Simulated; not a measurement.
# TiS2: what the settings do to the optical spectrum

Aim: to see which settings the spectrum of TiS2 depends on, and what each costs. The cell comes from an older database entry, whose edges can differ from later determinations, mostly by under a per cent.

Method: DFT, PBE, plane-wave PAW, default files, scalar-relativistic, independent-particle optical response without local fields.

The database entry behind the starting cell is an old determination (1949), so it need not match the best structure at ambient conditions.

### Step 1. Starting point

It takes space group P-3m1 (No. 164, trigonal). The conventional cell has a = 3.412 Å, b = 3.412 Å, c = 5.695 Å, α = 90.00°, β = 90.00°, γ = 120.00°. Nearest to Ti lie 6 S at 2.43 Å. Nearest to S lie 3 Ti at 2.43 Å. Farther neighbours and most contacts between anions are not listed.

### Step 2. Spectrum

The spectrum is a sum over vertical transitions between filled and empty bands at the fixed density, so many empty bands are needed.

Input file input.yaml:

```yaml
crystal:
  lattice:
    - [3.412, 0.0, 0.0]
    - [-1.706, 2.9548786777, 0.0]
    - [0.0, 0.0, 5.695]
  atoms:
    - { symbol: Ti, position: [0.0, 0.0, 0.0] }
    - { symbol: S, position: [0.6666666667, 0.3333333333, 0.75] }
    - { symbol: S, position: [0.3333333333, 0.6666666667, 0.25] }
kpoints:
  mp_grid: { grid: [10, 10, 5] }
scf:
  occupations: { method: fermi_dirac, width: 0.05 }
hamiltonian:
  xc: pbe
  pseudopotentials: { kind: paw }
output:
  optics:
    e_range: [0, 20]
    de: 0.05
    sigma: 0.15
    drude_damping: 0.05
    nscf_kmesh: { grid: [12, 12, 6] }
    bands: { spectra_wanted_up_to: 20 }
```

Started as:

```
$ dft run input.yaml --threads 4 --pin off --max-ram 8192MiB --backend cpu --events-out ev --progress --plain --runs-dir out
```

Numbers of over 12 decimals in the logs are rounded to 6 here.

Log:

```text
[...]
Crystal: 3 atoms, lattice volume = 57.417 Å³
Basis set: ecut = 420 eV, 1123 PW (Γ)
Bands: 16, of which v1, the nominal top of the filled ones, is band 12 counted from 1 (11 counted from 0)
[...]
Space group: P-3m1 (ITA 164), of the structure as read, at distance tolerance 3.9e-5 Å
k-points: 58 of 500
[...]
SCF 1 converged in 10 iterations: F = -4307.666167 eV  dr2 = 1.63e-12
[...]
SCF converged after 10 iterations
Free energy (F): -4307.666167 eV
[...]
Fermi energy:    7.800698 eV
[...]
(head of the table of spectra)
# intraband_term = drude
# n_periodic_directions = 3
# eps1_interband_at_0(xx yy zz xy xz yz) = 30.572934 30.572934 15.269595 -0.000000 0.000000 0.000000
# eps1_interband_at_0_completed(xx yy zz) = 30.592770 30.592770 15.289301
# k_sum = mesh_cells
# eps2_relative_error = 0.0003
# drude_weight_relative_error = 0.0023
# eps1_interband_at_0_relative_error = 0.0046
# f_sum_interband_n_eff(xx yy zz) = 17.543717 17.543717 17.583584
# f_sum_interband_n_eff_momentum_only(xx yy zz) = 19.191872 19.191872 19.248062
# fermi_ev = 7.775510
# fermi_mp_grid = 12 12 6
# fermi_mp_shift = 0 0 0
# occupation_method = fermi_dirac
# smearing_width_ev = 5e-2
# drude_damping_ev = 5e-2
# drude_plasma_energy_squared_ev2(xx yy zz xy xz yz) = 1.432863 1.432863 0.845440 -0.000000 0.000000 0.000000
# drude_plasma_energy_ev(xx yy zz) = 1.197023 1.197023 0.919478
# f_sum_intraband_n_eff(xx yy zz) = 0.059667 0.059667 0.035206
# f_sum_n_eff(xx yy zz) = 17.603384 17.603384 17.618790 of n_electrons = 24.000000
```

The job ended after 68 s (4 threads of Intel Xeon 6975P-C (Granite Rapids), shared host; peak memory 1.3 GiB; 4.5 min of CPU time).

This step gave:

| Item | Value |
| --- | --- |
| main peak of the optical conductivity above 1 eV, first axis | 9.931 eV |
| Drude plasma energy, first axis | 1.197 eV |
| bands summed | 45 |
| spectra valid up to | 29.31 eV |
| program's estimate of the k-sum error in Im epsilon | 0.03 % |
| electrons in the f-sum | 17.60 |

Table of Im ε by photon energy; read off at these points:

| photon energy (eV) | E ∥ x or y | E ∥ z |
| --- | --- | --- |
| 0.50 | 6.40 | 0.583 |
| 1.00 | 14.8 | 9.04 |
| 1.30 | 21.1 | 12.2 |
| 1.50 | 29.0 | 10.6 |
| 1.65 | 30.0 | 8.90 |
| 2.00 | 17.7 | 5.99 |
| 2.50 | 5.70 | 3.95 |
| 3.00 | 8.09 | 3.91 |
| 3.50 | 10.8 | 7.65 |
| 4.00 | 11.0 | 12.3 |
| 4.10 | 11.1 | 12.7 |
| 4.35 | 12.0 | 11.3 |
| 4.50 | 11.7 | 10.7 |
| 5.00 | 8.23 | 9.60 |
| 5.50 | 5.50 | 6.29 |
| 6.00 | 5.07 | 5.74 |
| 6.50 | 2.84 | 3.97 |
| 7.00 | 1.33 | 2.85 |
| 7.50 | 1.52 | 3.13 |
| 8.00 | 1.87 | 3.42 |
| 8.50 | 2.71 | 4.01 |
| 9.00 | 4.27 | 6.58 |
| 9.50 | 5.11 | 5.23 |
| 9.90 | 5.64 | 5.29 |
| 10.00 | 5.55 | 4.85 |
| 10.50 | 3.94 | 3.52 |
| 11.00 | 4.32 | 4.74 |
| 11.50 | 3.84 | 4.61 |
| 12.00 | 3.32 | 3.38 |
| 12.50 | 2.95 | 3.22 |
| 13.00 | 2.51 | 2.43 |
| 13.50 | 2.49 | 2.40 |
| 14.00 | 1.94 | 1.70 |
| 14.50 | 1.45 | 1.13 |
| 15.00 | 1.12 | 0.940 |
| 15.50 | 0.883 | 0.815 |
| 16.00 | 0.671 | 0.687 |
| 16.50 | 0.626 | 0.615 |
| 17.00 | 0.550 | 0.535 |
| 17.50 | 0.499 | 0.561 |
| 18.00 | 0.396 | 0.548 |
| 18.50 | 0.298 | 0.352 |
| 19.00 | 0.218 | 0.227 |
| 19.50 | 0.193 | 0.175 |
| 20.00 | 0.187 | 0.164 |

### Step 3. Functional LDA

Another local or semilocal functional on the same cell shows how much of the result is the choice of functional.

This step: DFT, LDA, plane-wave PAW, default files, scalar-relativistic, independent-particle optical response without local fields.

Changes to input.yaml since step 2:

```diff
@@ -14,3 +14,3 @@
 hamiltonian:
-  xc: pbe
+  xc: lda
   pseudopotentials: { kind: paw }
```

Log:

```text
[...]
Crystal: 3 atoms, lattice volume = 57.417 Å³
Basis set: ecut = 420 eV, 1123 PW (Γ)
Bands: 16, of which v1, the nominal top of the filled ones, is band 12 counted from 1 (11 counted from 0)
[...]
k-points: 58 of 500
[...]
SCF 1 converged in 9 iterations: F = -4193.407573 eV  dr2 = 4.26e-12
[...]
SCF converged after 9 iterations
Free energy (F): -4193.407573 eV
[...]
Fermi energy:    7.536563 eV
[...]
(head of the table of spectra)
# intraband_term = drude
# n_periodic_directions = 3
[...]
# eps1_interband_at_0_completed(xx yy zz) = 34.982611 34.982611 17.129697
# k_sum = mesh_cells
# eps2_relative_error = 0.0003
# drude_weight_relative_error = 0.0044
# eps1_interband_at_0_relative_error = 0.0048
# f_sum_interband_n_eff(xx yy zz) = 17.454432 17.454432 17.504307
# f_sum_interband_n_eff_momentum_only(xx yy zz) = 19.228761 19.228761 19.293943
# fermi_ev = 7.508437
# fermi_mp_grid = 12 12 6
# fermi_mp_shift = 0 0 0
# occupation_method = fermi_dirac
# smearing_width_ev = 5e-2
# drude_damping_ev = 5e-2
[...]
# drude_plasma_energy_ev(xx yy zz) = 1.562825 1.562825 1.275164
# f_sum_intraband_n_eff(xx yy zz) = 0.101707 0.101707 0.067711
# f_sum_n_eff(xx yy zz) = 17.556139 17.556139 17.572018 of n_electrons = 24.000000
```

It took 70 s on 4 threads; peak memory 1.3 GiB.

This step gave:

```
main peak of the optical conductivity above 1 eV, first axis : 9.762 eV
Drude plasma energy, first axis                              : 1.563 eV
spectra valid up to                                          : 29.19 eV
electrons in the f-sum                                       : 17.56
```

The runs together, line E ∥ x or y. Im ε, E ∥ x or y against photon energy; read off at these points:

| photon energy (eV) | base run | functional LDA |
| --- | --- | --- |
| 0.50 | 6.40 | 8.87 |
| 1.00 | 14.8 | 16.5 |
| 1.50 | 29.0 | 31.2 |
| 1.60 | 29.9 | 31.4 |
| 1.65 | 30.0 | 31.2 |
| 2.00 | 17.7 | 15.0 |
| 2.50 | 5.70 | 5.77 |
| 3.00 | 8.09 | 8.94 |
| 3.50 | 10.8 | 10.4 |
| 4.00 | 11.0 | 10.8 |
| 4.35 | 12.0 | 12.1 |
| 4.50 | 11.7 | 11.8 |
| 5.00 | 8.23 | 8.10 |
| 5.50 | 5.50 | 5.55 |
| 6.00 | 5.07 | 5.11 |
| 6.50 | 2.84 | 2.88 |
| 7.00 | 1.33 | 1.49 |
| 7.50 | 1.52 | 1.55 |
| 8.00 | 1.87 | 2.30 |
| 8.50 | 2.71 | 3.32 |
| 9.00 | 4.27 | 4.58 |
| 9.50 | 5.11 | 5.39 |
| 9.90 | 5.64 | 5.36 |
| 10.00 | 5.55 | 5.00 |
| 10.50 | 3.94 | 3.62 |
| 11.00 | 4.32 | 4.18 |
| 11.50 | 3.84 | 3.76 |
| 12.00 | 3.32 | 3.10 |
| 12.50 | 2.95 | 2.71 |
| 13.00 | 2.51 | 2.43 |
| 13.50 | 2.49 | 2.47 |
| 14.00 | 1.94 | 1.77 |
| 14.50 | 1.45 | 1.32 |
| 15.00 | 1.12 | 1.04 |
| 15.50 | 0.883 | 0.824 |
| 16.00 | 0.671 | 0.649 |
| 16.50 | 0.626 | 0.602 |
| 17.00 | 0.550 | 0.512 |
| 17.50 | 0.499 | 0.468 |
| 18.00 | 0.396 | 0.370 |
| 18.50 | 0.298 | 0.282 |
| 19.00 | 0.218 | 0.213 |
| 19.50 | 0.193 | 0.192 |
| 20.00 | 0.187 | 0.180 |

The conductivity's main peak above 1 eV goes from 9.93 to 9.76 eV and the Drude plasma energy along the first axis goes from 1.20 to 1.56 eV, at about the same cost.

### Step 4. Summary of results

* main peak of the optical conductivity above 1 eV, first axis: 9.93 eV
* Drude plasma energy, first axis: 1.20 eV

In words: The Drude plasma energy along the first axis moves in “functional LDA” (+31 %). Along x the bare Drude plasma energy is 1.2 eV; Re ε first rises through zero at 0.23 eV, far lower, because interband transitions screen the carriers. Im ε is 7.5 there, so the loss peak at that energy is weak. In the base run ε includes the program's bounded estimate of what the bands above those summed add. The carriers' damping of 0.05 eV is typed, not computed; at 0.8 eV the carriers give 1 % of Im ε along the first axis; the rest comes from the sum over bands, which at low energy also holds close bands and the noise of the mesh. The run has no spin polarisation; magnetic order or correlation, untested here, could change the spectrum. Bands touch or overlap by little at this level, so the carriers are few and their weight hangs on smearing, mesh and functional. The Fermi-Dirac width of 0.05 eV acts as an electron temperature of 580 K in the carriers' term.

[Logs are printed without paths, hosts, clocks, repeated set-up lines and the standing remarks that a program may print on its own settings, such as how far it seeks lower states.]

[Hosts, paths, dates, database ids (printed as entryN), source tags and the programs' standing remarks are cut or masked in the printed files.]
